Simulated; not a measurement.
**Charge state 0 of W_Hf in HfO2 (P2_1/c)**

How does the lattice of HfO2 (P2_1/c) respond to W_Hf at charge 0, and which states lie at the filling edge? The model is a cell of 96 host atoms with 1 Hf taken out and 1 W put in.

Main program and level: unnamed code; plane-wave PAW DFT, r2SCAN; relaxation and single points of a defect supercell.

### Step 1. The structure

The cell holds 96 atoms: 31 Hf, 64 O and 1 W. Cell: a = 10.229 Å, b = 10.363 Å, c = 10.593 Å, α = 90.0°, β = 99.5°, γ = 90.0°. It derives from HfO2 (space group P2_1/c). Nearest the centre at fractional (0.638, 0.521, 0.604): W88 at 0.00 Å, O93 at 2.04 Å, O22 at 2.05 Å, O68 at 2.14 Å, O84 at 2.14 Å, O91 at 2.16 Å, O53 at 2.24 Å, O90 at 2.25 Å.

Known beforehand: the electronic dielectric constant, principal values (4.68, 5.06, 5.10), and the static one, principal values (15.30, 19.46, 21.76), computed on the host (DFPT, PBEsol, on the r2SCAN cell), and a cell off the functional's own equilibrium shifts the ionic part.

The cell's shortest repeat is 10.2 Å.

The total moment is held at 2 μB.

### Step 2. Relaxation, r2SCAN

Each atom starts 0.05 Å or so off its site in a random direction. Forces are taken at one point at (¼, ¼, ¼). The moment is locked at 2 μB to get this spin state; other moments, where tried, are runs of their own.

Input file q0_M2.relax/input.yaml:

```yaml
crystal:
  lattice:
    - [10.22945049, 0.0, 0.00878192]
    - [0.0, 10.36262867, 0.0]
    - [-1.7504376, 0.0, 10.44767514]
  atoms:
    - { symbol: Hf, position: [0.13808867, 0.22908642, 0.35413071] }
    - { symbol: Hf, position: [0.36191133, 0.47908642, 0.39586929] }
[... 2 atom lines left out ...]
    - { symbol: O, position: [0.22399849, 0.37118579, 0.48921096] }
[... 5 atom lines left out ...]
    - { symbol: O, position: [0.46502867, 0.33326232, 0.32786839] }
[... 2 atom lines left out ...]
    - { symbol: Hf, position: [0.36191133, 0.47908642, 0.89586929] }
    - { symbol: Hf, position: [0.36191133, 0.27091358, 0.64586929] }
[... 6 atom lines left out ...]
    - { symbol: O, position: [0.46502867, 0.41673768, 0.57786839] }
    - { symbol: O, position: [0.46502867, 0.33326232, 0.82786839] }
[... 6 atom lines left out ...]
    - { symbol: O, position: [0.27600151, 0.62118579, 0.26078904] }
[... 4 atom lines left out ...]
    - { symbol: O, position: [0.46502867, 0.83326232, 0.32786839] }
    - { symbol: O, position: [0.03497133, 0.58326232, 0.42213161] }
[... 2 atom lines left out ...]
    - { symbol: Hf, position: [0.36191133, 0.77091358, 0.64586929] }
[... 2 atom lines left out ...]
    - { symbol: O, position: [0.27600151, 0.62118579, 0.76078904] }
    - { symbol: O, position: [0.27600151, 0.62881421, 0.51078904] }
[... 1 atom line left out ...]
    - { symbol: O, position: [0.03497133, 0.66673768, 0.67213161] }
    - { symbol: O, position: [0.46502867, 0.91673768, 0.57786839] }
    - { symbol: O, position: [0.46502867, 0.83326232, 0.82786839] }
    - { symbol: O, position: [0.03497133, 0.58326232, 0.92213161] }
    - { symbol: Hf, position: [0.63808867, 0.22908642, 0.35413071] }
    - { symbol: Hf, position: [0.86191133, 0.47908642, 0.39586929] }
[... 2 atom lines left out ...]
    - { symbol: O, position: [0.72399849, 0.37118579, 0.48921096] }
[... 2 atom lines left out ...]
    - { symbol: O, position: [0.72399849, 0.37881421, 0.23921096] }
[... 4 atom lines left out ...]
    - { symbol: Hf, position: [0.63808867, 0.22908642, 0.85413071] }
    - { symbol: Hf, position: [0.86191133, 0.47908642, 0.89586929] }
    - { symbol: Hf, position: [0.86191133, 0.27091358, 0.64586929] }
[... 1 atom line left out ...]
    - { symbol: O, position: [0.72399849, 0.37118579, 0.98921096] }
    - { symbol: O, position: [0.77600151, 0.12118579, 0.76078904] }
    - { symbol: O, position: [0.77600151, 0.12881421, 0.51078904] }
    - { symbol: O, position: [0.72399849, 0.37881421, 0.73921096] }
    - { symbol: O, position: [0.53497133, 0.16673768, 0.67213161] }
    - { symbol: O, position: [0.96502867, 0.41673768, 0.57786839] }
    - { symbol: O, position: [0.96502867, 0.33326232, 0.82786839] }
[... 1 atom line left out ...]
    - { symbol: Hf, position: [0.63808867, 0.72908642, 0.35413071] }
[... 3 atom lines left out ...]
    - { symbol: O, position: [0.72399849, 0.87118579, 0.48921096] }
    - { symbol: O, position: [0.77600151, 0.62118579, 0.26078904] }
    - { symbol: O, position: [0.77600151, 0.62881421, 0.01078904] }
[... 1 atom line left out ...]
    - { symbol: O, position: [0.53497133, 0.66673768, 0.17213161] }
[... 2 atom lines left out ...]
    - { symbol: O, position: [0.53497133, 0.58326232, 0.42213161] }
    - { symbol: Hf, position: [0.63808867, 0.72908642, 0.85413071] }
[... 1 atom line left out ...]
    - { symbol: Hf, position: [0.86191133, 0.77091358, 0.64586929] }
    - { symbol: W, position: [0.63808867, 0.52091358, 0.60413071], spin: 2.0 }
[... 1 atom line left out ...]
    - { symbol: O, position: [0.77600151, 0.62118579, 0.76078904] }
    - { symbol: O, position: [0.77600151, 0.62881421, 0.51078904] }
    - { symbol: O, position: [0.72399849, 0.87881421, 0.73921096] }
    - { symbol: O, position: [0.53497133, 0.66673768, 0.67213161] }
[... 2 atom lines left out ...]
    - { symbol: O, position: [0.53497133, 0.58326232, 0.92213161] }
  host:
    repeats: [2, 2, 2]
    atoms:
      - { symbol: Hf, position: [0.27617734, 0.45817284, 0.70826142] }
      - { symbol: Hf, position: [0.72382266, 0.95817284, 0.79173858] }
      # ... 10 more atoms of the perfect host
basis:
  ecutwfc: 500
  xc_grid: 2
hamiltonian:
  xc: r2scan
  pseudopotentials: { kind: paw, paw: { folder: soft_1 } }
kpoints:
  mp_grid: { grid: [1, 1, 1], shift: [0.25, 0.25, 0.25] }
magnetization:
  spin_polarized: true
  initial_magnetization: 2
  spin_locking: { lock_magnetization: hard }
scf:
  occupations: { method: fixed }
  max_iter: 80
output:
  forces: true
  charged_corrections:
    epsilon: [[5.04, 0.0, 0.14], [0.0, 5.06, 0.0], [0.14, 0.0, 4.74]]
    static_epsilon: [[21.35, 0.0, 1.58], [0.0, 19.46, 0.0], [1.58, 0.0, 15.71]]
    defect_position: [0.638089, 0.520914, 0.604131]
relax:
  f_tol: 0.02
  max_steps: 80
  random_displacement: { amplitude: 0.05, seed: 5357 }
checkpoint:
  write: "../q0_M2.relax.run"
  compress: false
  write_wavefunctions: true
  write_every: 100000
```

Command:

```
$ dft run input.yaml --threads 32 --pin off --max-ram 56524MiB --backend cuda --events-out ev --progress --plain --runs-dir out --max-vram 78GiB
```

What it wrote:

```text
Warning: This run holds its total moment fixed (magnetization.spin_locking.lock_magnetization: hard) and mixes its density by anderson or broyden (scf.mixing.algorithm, typed or taken by auto). Slabs  [...]
Engine: dft, aarch64-unknown-linux-gnu
[...]
Pseudopotential: Hf, paw, valence charge 26, recommended cutoff 500 eV (meta_gga), soft_1/Hf.paw
Pseudopotential: O, paw, valence charge 6, recommended cutoff 500 eV (meta_gga), soft_1/O.paw
Pseudopotential: W, paw, valence charge 14, recommended cutoff 500 eV (meta_gga), soft_1/W.paw
Functional definition: r2SCAN
[...]
Crystal: 96 atoms, lattice volume = 1107.655 Å³
Basis set: ecut = 500 eV, 28081 PW (Γ), exchange–correlation on 150×160×160 points (8 copies of the dense FFT grid, shifted against one another)
Bands: 724, of which v1, the nominal top of the filled ones, is band 602 counted from 1 (601 counted from 0)
[...]
k-points: 1
[...]
Functional: x = r2scan, c = r2scan; τ floored in thin density (d = 2e-4 eV/Å³)
SCF iter   1: F=—  HF=-534753.953450 eV  |F-HF|=—  |Δ(HF+E_count)|=         —  Δρ=5.42e-2 (↑5.42e-2 ↓4.67e-2)  dr2=1.82e2  dr2_τ=1.90e0  dr2_m=1.59e0  M=2.000 μB ∫|m|=2.159 μB  β_m=1.20  ethr=3.10e-3  [...]
[...]
spin=Collinear: Resta preconditioning applied to the charge; magnetization (m = ρ↑ − ρ↓) channel mixes plain (no charge-response kernel on spin).
SCF iter   2: F=—  HF=-534730.174394 eV  |F-HF|=—  |Δ(HF+E_count)|=    2.38e1  Δρ=3.34e-2 (↑3.21e-2 ↓3.34e-2)  dr2=7.44e1  dr2_τ=4.79e-1  dr2_m=5.44e-2  M=2.000 μB ∫|m|=2.137 μB  β_m=1.20  ethr=3.10e- [...]
[...]
SCF 1 converged in 14 iterations: F = -534724.928059 eV  dr2 = 4.74e-6
[...]
SCF 2 converged in 9 iterations: F = -534726.503002 eV  dr2 = 8.30e-6
[...]
SCF 7 converged in 2 iterations: F = -534727.294391 eV  dr2 = 5.94e-8
[...]
```

Elapsed: 15 s, on 1 × NVIDIA GB200 with 32 threads of Arm Neoverse V2, shared host; peak memory 4 GiB.

Relaxation path:

```tsv
step	energy less that of the first step (eV)	largest force component (eV/Å)
1	0.0000	1.8535
2	-1.5749	1.2888
3	-2.3260	0.4875
4	-2.3628	0.0732
5	-2.3661	0.0253
6	-2.3663	0.0075
```

The atoms that moved most (Å, from the sites as typed, ahead of the random displacement, the mean shift of all atoms taken out):

```tsv
atom	dx	dy	dz	length
O84	0.011	0.018	0.076	0.079
O90	-0.014	-0.029	-0.055	0.064
O22	0.055	0.012	0.022	0.060
O81	-0.017	-0.026	0.034	0.046
W88	0.027	0.004	-0.028	0.039
O5	0.037	0.007	0.004	0.038
O53	-0.024	0.020	0.017	0.035
O96	-0.016	0.010	0.021	0.028
```

The largest force component ends at 0.0075 eV/Å, within the tolerance of 0.02 eV/Å. The energy fell by 2.37 eV, counted from the randomly displaced start.

Neighbours of W88 at the end:

```tsv
atom	distance (Å)
O22	2.019
O93	2.053
O84	2.058
O91	2.139
O68	2.142
O53	2.179
O90	2.193
Hf2	3.304
```

### Step 3. Single point

The relaxed structure is kept and the sampling changed to a 2×2×2 shifted mesh. This run also reports how far each state near the gap is spread, and the spin density at the nuclei.

The sampling is now a 2×2×2 shifted mesh.

Input file q0_M2.point/input.yaml:

```yaml
crystal:
  checkpoint: "../q0_M2.relax.run"
  host: checkpoint
basis:
  ecutwfc: 500
  xc_grid: 2
hamiltonian:
  xc: r2scan
  pseudopotentials: { kind: paw, paw: { folder: soft_1 } }
kpoints:
  mp_grid: { grid: [2, 2, 2], shift: [0.5, 0.5, 0.5] }
magnetization:
  spin_polarized: true
  initial_magnetization: 2
  spin_locking: { lock_magnetization: hard }
scf:
  occupations: { method: fermi_dirac, width: 0.01 }
  max_iter: 80
output:
  forces: true
  eigenvalues: true
  charged_corrections:
    epsilon: [[5.04, 0.0, 0.14], [0.0, 5.06, 0.0], [0.14, 0.0, 4.74]]
    static_epsilon: [[21.35, 0.0, 1.58], [0.0, 19.46, 0.0], [1.58, 0.0, 15.71]]
    defect_position: [0.638089, 0.520914, 0.604131]
  eigenstates: { localisation: true }
  populations: true
  efg: {}
  band_densities: [{ bands: [v1, v1] }, { bands: [c1, c1] }]
  write_density: true
  write_potential: true
  volumetric_format: npy
checkpoint:
  read: "../q0_M2.relax.run"
  write: "../q0_M2.point.run"
  compress: false
  write_wavefunctions: false
  write_every: 100000
```

What it wrote:

```text
[...]
crystal.checkpoint: the structure is that of <dir>, a `relax` run, at its step 6: its result, under r2scan at a charge of 0 e; 96 atoms read, 1 with a starting moment; crystal.structure_sha256 for thi [...]
Hf, W: output.efg is read without spin–orbit coupling, which moves field gradients at and beside such atoms by some per cent and up to a factor of two; PAW files take it under magnetization.noncolline [...]
[...]
Crystal: 96 atoms, lattice volume = 1107.655 Å³
Basis set: ecut = 500 eV, 28081 PW (Γ), exchange–correlation on 150×160×160 points (8 copies of the dense FFT grid, shifted against one another)
Bands: 724, of which v1, the nominal top of the filled ones, is band 602 counted from 1 (601 counted from 0)
[...]
k-points: 4 of 8 (time reversal used)
[...]
SCF 1 converged in 5 iterations: F = -534727.286474 eV  dr2 = 2.92e-8
[...]
SCF converged after 5 iterations
[...]
--- Löwdin populations: 96 sites ---
[...]
spilling = 0.002748 (of n_electrons = 1204.000000)
--- Band densities, each state counted as filled ---
[...]
```

It took 17 s on 1 × NVIDIA GB200 with 32 threads; peak memory 5.2 GiB.

Under r2SCAN at a 2×2×2 shifted mesh the largest force component on this structure is 0.01 eV/Å.

States next to the filling edge at the first k-point, on the run's own zero (eigenstates.tsv). The participation number counts the atoms that a state is spread over, of 96; bands count from 0.

```tsv
spin	band	energy (eV)	occupation	participation	largest share on	share
down	595	12.079	1.00	44.4	O21	0.04
down	596	12.097	1.00	43.2	O93	0.06
down	597	12.169	1.00	64.4	O34	0.02
down	598	12.214	1.00	42.3	O93	0.04
down	599	12.414	1.00	36.5	O93	0.04
down	600	12.443	1.00	39.3	O93	0.04
down	601	17.110	0.00	7.4	W88	0.35
down	602	17.261	0.00	10.2	W88	0.30
down	603	17.372	0.00	39.0	W88	0.11
down	604	17.471	0.00	44.8	W88	0.08
down	605	17.566	0.00	51.3	W88	0.06
up	597	12.161	1.00	64.1	O34	0.03
up	598	12.202	1.00	40.6	O21	0.04
up	599	12.396	1.00	28.5	O72	0.05
up	600	12.434	1.00	29.7	O21	0.05
up	601	15.133	1.00	2.5	W88	0.62
up	602	15.267	1.00	2.7	W88	0.60
up	603	17.279	0.00	6.3	W88	0.38
up	604	17.337	0.00	46.3	W88	0.09
up	605	17.412	0.00	59.4	Hf64	0.04
up	606	17.518	0.00	63.4	Hf27	0.03
up	607	17.668	0.00	53.7	Hf76	0.04
```

Under r2SCAN at the first k-point of a 2×2×2 shifted mesh, the highest filled state is spin up, spread over 3 of 96 atoms, and the lowest empty one, 1.84 eV above it, is spin down, spread over 7 of 96 atoms.

The largest moments in the atoms' spheres: W88 0.88, O93 0.04, O68 0.03, O91 0.02, O22 0.02, O53 0.02 μB.

Contact couplings A = (2/3) μ0 ge μB gN μN ρs / (2S h), for each element's most abundant magnetic isotope:

```tsv
atom	isotope	distance from the centre (Å)	contact spin density (e/Å³)	A (MHz)
W88	183W	0.04	-9.83	-137.2
Hf50	177Hf	3.46	0.617	8.3
Hf85	177Hf	3.39	0.613	8.2
Hf63	177Hf	3.41	0.456	6.1
Hf87	177Hf	3.43	0.359	4.8
Hf62	177Hf	3.54	0.320	4.3
O22	17O	2.00	0.0864	-3.9
Hf2	177Hf	3.30	0.276	3.7
O91	17O	2.18	0.0739	-3.3
Hf15	177Hf	3.89	0.239	3.2
```

From the caveats of place-levels on the r2SCAN run of this state at a 2×2×2 shifted mesh, each cut to its opening words:

- charge 0 (2 μB): flagged: stability check not made

### Step 4. Summary of results

```
charge                                                                 : 0
total moment                                                           : 2.00 μB, locked in the input
energy gained in the first finished relaxation of this state as set up : 2.37 eV, from the randomly displaced start
largest displacement from the ideal sites                              : 0.08 Å
neighbours of W88                                                      : O 2.02, O 2.05, O 2.06, O 2.14, O 2.14, O 2.18, O 2.19 Å
move of W88 off its site                                               : 0.04 Å
highest filled state at the first k-point                              : spin up, spread over 3 of 96 atoms
lowest empty state at the first k-point                                : 1.84 eV above it, spin down, spread over 7 of 96 atoms
largest contact hyperfine coupling                                     : -137 MHz (183W, W88)
```

**Reading.** At charge 0 the cell relaxes by 2.37 eV from its start (a figure that depends in part on that start) in its first finished relaxation; after the last one (r2SCAN) atoms stand up to 0.08 Å from the ideal sites; at the first k-point the highest filled state is spread over 3 of 96 atoms and the lowest empty one lies 1.84 eV above it. place-levels (r2SCAN) holds charge 0 at 2 μB (lowest) and 0 μB (0.99 eV over the lowest), and puts (+1/0) at 2.82 eV and (0/−1) at 4.19 eV above the valence top, with a gap of 4.60 eV. The energy fell by 2.366 eV from the randomly displaced start; against the sites as typed, O84 ends farthest off, by 0.08 Å, once the mean shift is taken out. Keep in mind: r2SCAN makes the gap too small and tends to spread out bound carriers; spin–orbit coupling, which can matter with heavy atoms, is left out.

[Logs are printed without paths, hosts, clocks, repeated set-up lines and the standing remarks that a program may print on its own settings, such as how far it seeks lower states.]

[Hosts, paths, dates, database ids (printed as entryN), source tags and the programs' standing remarks are cut or masked in the printed files.]

[A defect's name tells the site on which it was built; relaxed atoms can leave that site.]

[For some hosts the program warned that the k-mesh of the response run may be too coarse for force constants and the static dielectric constant; such warnings are not shown here.]
